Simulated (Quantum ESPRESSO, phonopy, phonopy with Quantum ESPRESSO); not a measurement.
# ZrO2 (Fm-3m): a volume series of phonon spectra, part 8 of 8

Wanted: mode Grüneisen parameters of ZrO2 and a free-energy fit over volumes.

Quantum ESPRESSO 7.5; DFT LDA, scalar-relativistic, plane waves, GBRV ultrasoft pseudopotentials.

So far. Step 24 (Lattice dynamics at this volume, V/V0 0.97): The time given is that of the 2 pw.x runs on displaced cells behind this step.

The database entry behind the starting cell differs from later determinations by our own check (about 0.5 % short), so it need not match the best structure at ambient conditions.

**25. Ground state at this cell, V/V0 1.05**

A tight ground state at this cell gives the energy of this member; its pressure is the stress at this cutoff, which can carry an offset from the finite basis.

This step: DFT LDA, scalar-relativistic, plane waves, GBRV ultrasoft pseudopotentials (Quantum ESPRESSO 7.5).

System of this step: ZrO2. It takes space group Fm-3m (No. 225, cubic). The conventional cell has a = 5.111 Å, b = 5.111 Å, c = 5.111 Å, α = 90.00°, β = 90.00°, γ = 90.00°. Nearest to Zr lie 8 O at 2.21 Å. O has 4 Zr at 2.21 Å nearest. Farther neighbours and most contacts between anions are not listed.

scf.in reads:

```
&CONTROL
  calculation = 'scf'
  prefix      = 'x'
  outdir      = './tmp'
  pseudo_dir  = './pseudo'
  tprnfor     = .true.
  tstress     = .true.
/
&SYSTEM
  ibrav       = 0
  nat         = 3
  ntyp        = 2
  ecutwfc     = 45.0
  ecutrho     = 270.0
  occupations = 'fixed'
  nbnd        = 14
/
&ELECTRONS
  conv_thr         = 1.0d-12
  mixing_beta      = 0.7
  electron_maxstep = 100
/
ATOMIC_SPECIES
 Zr     91.2240  Zr.upf
 O      15.9990  O.upf
CELL_PARAMETERS angstrom
     0.000000000    2.555339433    2.555339433
     2.555339433    0.000000000    2.555339433
     2.555339433    2.555339433    0.000000000
ATOMIC_POSITIONS crystal
 Zr     0.000000000   0.000000000   0.000000000
 O      0.250000000   0.250000000   0.250000000
 O      0.750000000   0.750000000   0.750000000
K_POINTS automatic
 6 6 6 0 0 0
```

Run with:

```console
$ OMP_NUM_THREADS=1 mpirun -n 8 pw.x -nk 8 -in scf.in > scf.out
```

What it wrote:

```text
[banner, memory and clock lines left out]
Program PWSCF v.7.5

     Message from routine setup:
     using ibrav=0 with symmetry is DISCOURAGED, use correct ibrav instead

     G-vector sticks info

     bravais-lattice index     =            0
     lattice parameter (alat)  =       6.8291  a.u.
     unit-cell volume          =     225.2021 (a.u.)^3
     number of atoms/cell      =            3
     number of atomic types    =            2
     number of electrons       =        24.00
[...]
atom    3 type  2   force =     0.00000000    0.00000000   -0.00000000

     Total force =     0.000000     Total SCF correction =     0.000000

     Computing stress (Cartesian axis) and pressure

     negative rho (up, down):  6.491E-02 0.000E+00
          total   stress  (Ry/bohr**3)                   (kbar)     P=     -118.94
[...]
-0.00000000  -0.00080854  -0.00000000           -0.00     -118.94       -0.00
  -0.00000000  -0.00000000  -0.00080854           -0.00       -0.00     -118.94

     XML data file, charge density, pseudopotentials, collected wavefunctions
[key lines of the parts left out:]
!    total energy              =    -164.35482411 Ry
convergence has been achieved in  18 iterations
```

Run time: 2.2 s. Hardware: 8 MPI ranks of Arm Neoverse V2, shared host; 17 s of CPU time.

The run ends at a pressure of -11.89 GPa.

**26. Born charges and dielectric tensor**

In a polar crystal the Born charges and ε∞ give the long-range dipole term that a finite supercell misses. They are those of this k-mesh and were not tested on a denser one; where the gap is small they converge slowly, and the LO modes with them.

ph.in reads:

```
phonons
&INPUTPH
  prefix = 'x'
  outdir = './tmp'
  fildyn = 'x.dyn'
  tr2_ph = 1.0d-18
  epsil  = .true.
/
0.000000000 0.000000000 0.000000000
```

scf.in is that of step 25.

Run with:

```console
$ OMP_NUM_THREADS=1 mpirun -n 8 ph.x -nk 8 -in ph.in > ph.out
```

What it wrote:

```text
[banner, memory and clock lines left out]
Program PHONON v.7.5

     ./tmp/x.save/

     IMPORTANT: XC functional enforced from input :
     Exchange-correlation= PZ
                           (   1   1   0   0   0   0   0)
     Any further DFT definition will be discarded
     Please, verify this is what you really want

     G-vector sticks info

     Check: negative core charge=   -0.000003

     negative rho (up, down):  6.491E-02 0.000E+00
     Reading collected, re-writing distributed wavefunctions in ./tmp/

     Number and degeneracy of irreps per q-point
[...]
freq (    1) =      -0.313633 [THz] =     -10.461664 [cm-1]
     freq (    2) =      -0.313633 [THz] =     -10.461664 [cm-1]
     freq (    3) =      -0.313633 [THz] =     -10.461664 [cm-1]
[...]
freq (    8) =      16.172625 [THz] =     539.460699 [cm-1]
     freq (    9) =      16.172625 [THz] =     539.460699 [cm-1]
 **************************************************************************

     Mode symmetry, O_h (m-3m)  point group:

     freq (   1-   3) =        -10.5  [cm-1]   --> T_1u G_15  G_4- I
     freq (   4-   6) =        207.5  [cm-1]   --> T_1u G_15  G_4- I
     freq (   7-   9) =        539.5  [cm-1]   --> T_2g G_25' G_5+ R
```

Elapsed: 28 s, on 8 MPI ranks.

ε∞:

```
5.86 0.00 0.00
0.00 5.86 0.00
0.00 0.00 5.86
```

The Born charges sum to zero within 0.0038 e; the rest is removed before use. Acoustic frequencies in this log differ from zero by the error of the sum rule, which ph.x does not impose.

**27. Forces on a displaced cell**

One atom (for the harmonic constants) or a pair of atoms (for the cubic ones) is moved by a few hundredths of an ångström; the forces on all atoms give a column of force constants. The threshold is tight because the forces are small.

System of this step: ZrO2. The structure is orthorhombic, space group Imm2 (No. 44). Conventional cell: a = 7.228 Å, b = 10.221 Å, c = 7.228 Å, α = 90.00°, β = 90.00°, γ = 90.00°. Nearest to Zr lie 8 O at 2.20 to 2.23 Å. Nearest to Zr lie 8 O at 2.21 Å. Zr has 8 O at 2.21 Å nearest. O has 4 Zr at 2.20 to 2.21 Å nearest. Farther neighbours and most contacts between anions are not listed.

disp-00001.in reads:

```
&CONTROL
  calculation = 'scf'
  prefix      = 'x'
  outdir      = './tmp'
  pseudo_dir  = './pseudo'
  tprnfor     = .true.
  disk_io     = 'none'
/
&SYSTEM
  ibrav       = 0
  nat         = 24
  ntyp        = 2
  ecutwfc     = 45.0
  ecutrho     = 270.0
  occupations = 'fixed'
  nbnd        = 98
/
&ELECTRONS
  conv_thr         = 1.0d-11
  mixing_beta      = 0.7
  electron_maxstep = 100
/
ATOMIC_SPECIES
 Zr     91.2240  Zr.upf
 O      15.9990  O.upf
CELL_PARAMETERS angstrom
     0.000000000    5.110678865    5.110678865
     5.110678865    0.000000000    5.110678865
     5.110678865    5.110678865    0.000000000
ATOMIC_POSITIONS crystal
 Zr     0.002767174   0.000000000   0.000000000
 Zr     0.500000000   0.000000000   0.000000000
 Zr     0.000000000   0.500000000   0.000000000
 Zr     0.500000000   0.500000000   0.000000000
 Zr     0.000000000   0.000000000   0.500000000
 Zr     0.500000000   0.000000000   0.500000000
 Zr     0.000000000   0.500000000   0.500000000
 Zr     0.500000000   0.500000000   0.500000000
 O      0.125000000   0.125000000   0.125000000
 O      0.625000000   0.125000000   0.125000000
 O      0.125000000   0.625000000   0.125000000
 O      0.625000000   0.625000000   0.125000000
 O      0.125000000   0.125000000   0.625000000
 O      0.625000000   0.125000000   0.625000000
 O      0.125000000   0.625000000   0.625000000
 O      0.625000000   0.625000000   0.625000000
 O      0.375000000   0.375000000   0.375000000
 O      0.875000000   0.375000000   0.375000000
 O      0.375000000   0.875000000   0.375000000
 O      0.875000000   0.875000000   0.375000000
 O      0.375000000   0.375000000   0.875000000
 O      0.875000000   0.375000000   0.875000000
 O      0.375000000   0.875000000   0.875000000
 O      0.875000000   0.875000000   0.875000000
K_POINTS automatic
 3 3 3 0 0 0
```

Run with:

```console
$ OMP_NUM_THREADS=1 mpirun -n 4 pw.x -nk 4 -in disp-00001.in > disp-00001.out
```

What it wrote:

```text
[banner, memory and clock lines left out]
Program PWSCF v.7.5

     Message from routine setup:
     using ibrav=0 with symmetry is DISCOURAGED, use correct ibrav instead

     G-vector sticks info

     bravais-lattice index     =            0
     lattice parameter (alat)  =      13.6582  a.u.
     unit-cell volume          =    1801.6166 (a.u.)^3
     number of atoms/cell      =           24
     number of atomic types    =            2
     number of electrons       =       192.00
[...]
atom    1 type  1   force =    -0.00000000   -0.00675621   -0.00675621
     atom    2 type  1   force =    -0.00000000    0.00470144    0.00470144
     atom    3 type  1   force =     0.00230060   -0.00237152    0.00240025
[...]
atom   23 type  2   force =     0.00065404    0.00020841    0.00020841
     atom   24 type  2   force =    -0.00078944    0.00004335    0.00004335

     Total force =     0.014614     Total SCF correction =     0.000006
     Message from routine punch:
     Nothing written, as per user request (disk_io='none')
[key lines of the parts left out:]
!    total energy              =   -1314.83842127 Ry
convergence has been achieved in  17 iterations
```

Run time: 97 s. Hardware: 4 MPI ranks.

**28. Lattice dynamics at this volume, V/V0 1.05**

This step: DFT LDA, scalar-relativistic, plane waves, GBRV ultrasoft pseudopotentials (phonopy with Quantum ESPRESSO 4.10.0 / 7.5).

Wall time 2.5 min (8 threads); 16 min of CPU time.

The lowest frequency on the path is -225 cm⁻¹, so the cell is unstable here and gives no valid free energy. The highest zone-centre mode (no LO–TO term) moved by -7.3 % for a volume change of +5.0 %.

The time given is that of the 2 pw.x runs on displaced cells behind this step.

**29. Mode Grüneisen parameters**

This step: DFT LDA, scalar-relativistic, plane waves, GBRV ultrasoft pseudopotentials (phonopy 4.10.0).

Volume series, by row:

| V/V0 | V (Å³/atom) | pressure (GPa) | E - E0 (meV/atom) | gap (eV) | zero-point energy (meV/atom) | lowest on the path (cm⁻¹) | highest at Gamma without the LO-TO term (cm⁻¹) |
| --- | --- | --- | --- | --- | --- | --- | --- |
| 0.97 | 10.28 | 8.827 | 8.916 | 3.427 | - | -162.1 | 609.4 |
| 0.985 | 10.44 | 4.258 | 2.272 | 3.388 | - | -177.5 | 595.5 |
| 1 | 10.59 | 0.032 | 0 | 3.349 | - | -190.7 | 582 |
| 1.015 | 10.75 | -3.875 | 1.763 | 3.31 | - | -202.4 | 568.8 |
| 1.03 | 10.91 | -7.489 | 7.259 | 3.271 | - | -212.8 | 556.1 |
| 1.05 | 11.12 | -11.89 | 19.92 | 3.22 | - | -224.8 | 539.7 |

Optical frequency at Gamma without the LO-TO term against V/V0:

| V/V0 | mode 4 (cm⁻¹) | mode 7 (cm⁻¹) |
| --- | --- | --- |
| 0.9700 | 299 | 609 |
| 0.9850 | 282 | 595 |
| 1.0000 | 265 | 582 |
| 1.0150 | 249 | 569 |
| 1.0300 | 231 | 556 |
| 1.0500 | 208 | 540 |

The printed pressures lie 0.14 GPa below −dE/dV of the same runs on average, in a series that spans 21 GPa: energy and stress disagree, as they do when the basis is incomplete, so the pressures are not converged.

**30. Results**

| Property | Result |
| --- | --- |
| lowest frequency over the volumes | -225 cm⁻¹ |

In words: Imaginary modes appear at V/V0 = 0.97, 0.985, 1, 1.015, 1.03 and 1.05, so too few stable volumes remain for a free-energy fit. Mode Grüneisen parameters diverge near a vanishing branch and are not given. The printed pressures lie 0.14 GPa below −dE/dV of the same runs on average, in a series that spans 21 GPa: energy and stress disagree, as they do when the basis is incomplete, so the pressures are not converged. The starting cell comes from a crystallographic database, so the instability may belong to the level of theory or to the 0 K harmonic picture and not to the crystal. The supercell is small, so only a few wavevectors are exact. The supercell is small: only its own wavevectors are exact, and branches between them are interpolated and can be misplaced.

[Logs are printed without paths, hosts, clocks, repeated set-up lines and the standing remarks that a program may print on its own settings, such as how far it seeks lower states.]

[Hosts, paths, dates, database ids (printed as entryN), source tags and the programs' standing remarks are cut or masked in the printed files.]

[A step with changed settings may run another functional than the one named; its input shows which.]

[Of the runs on displaced cells, only some may be shown.]
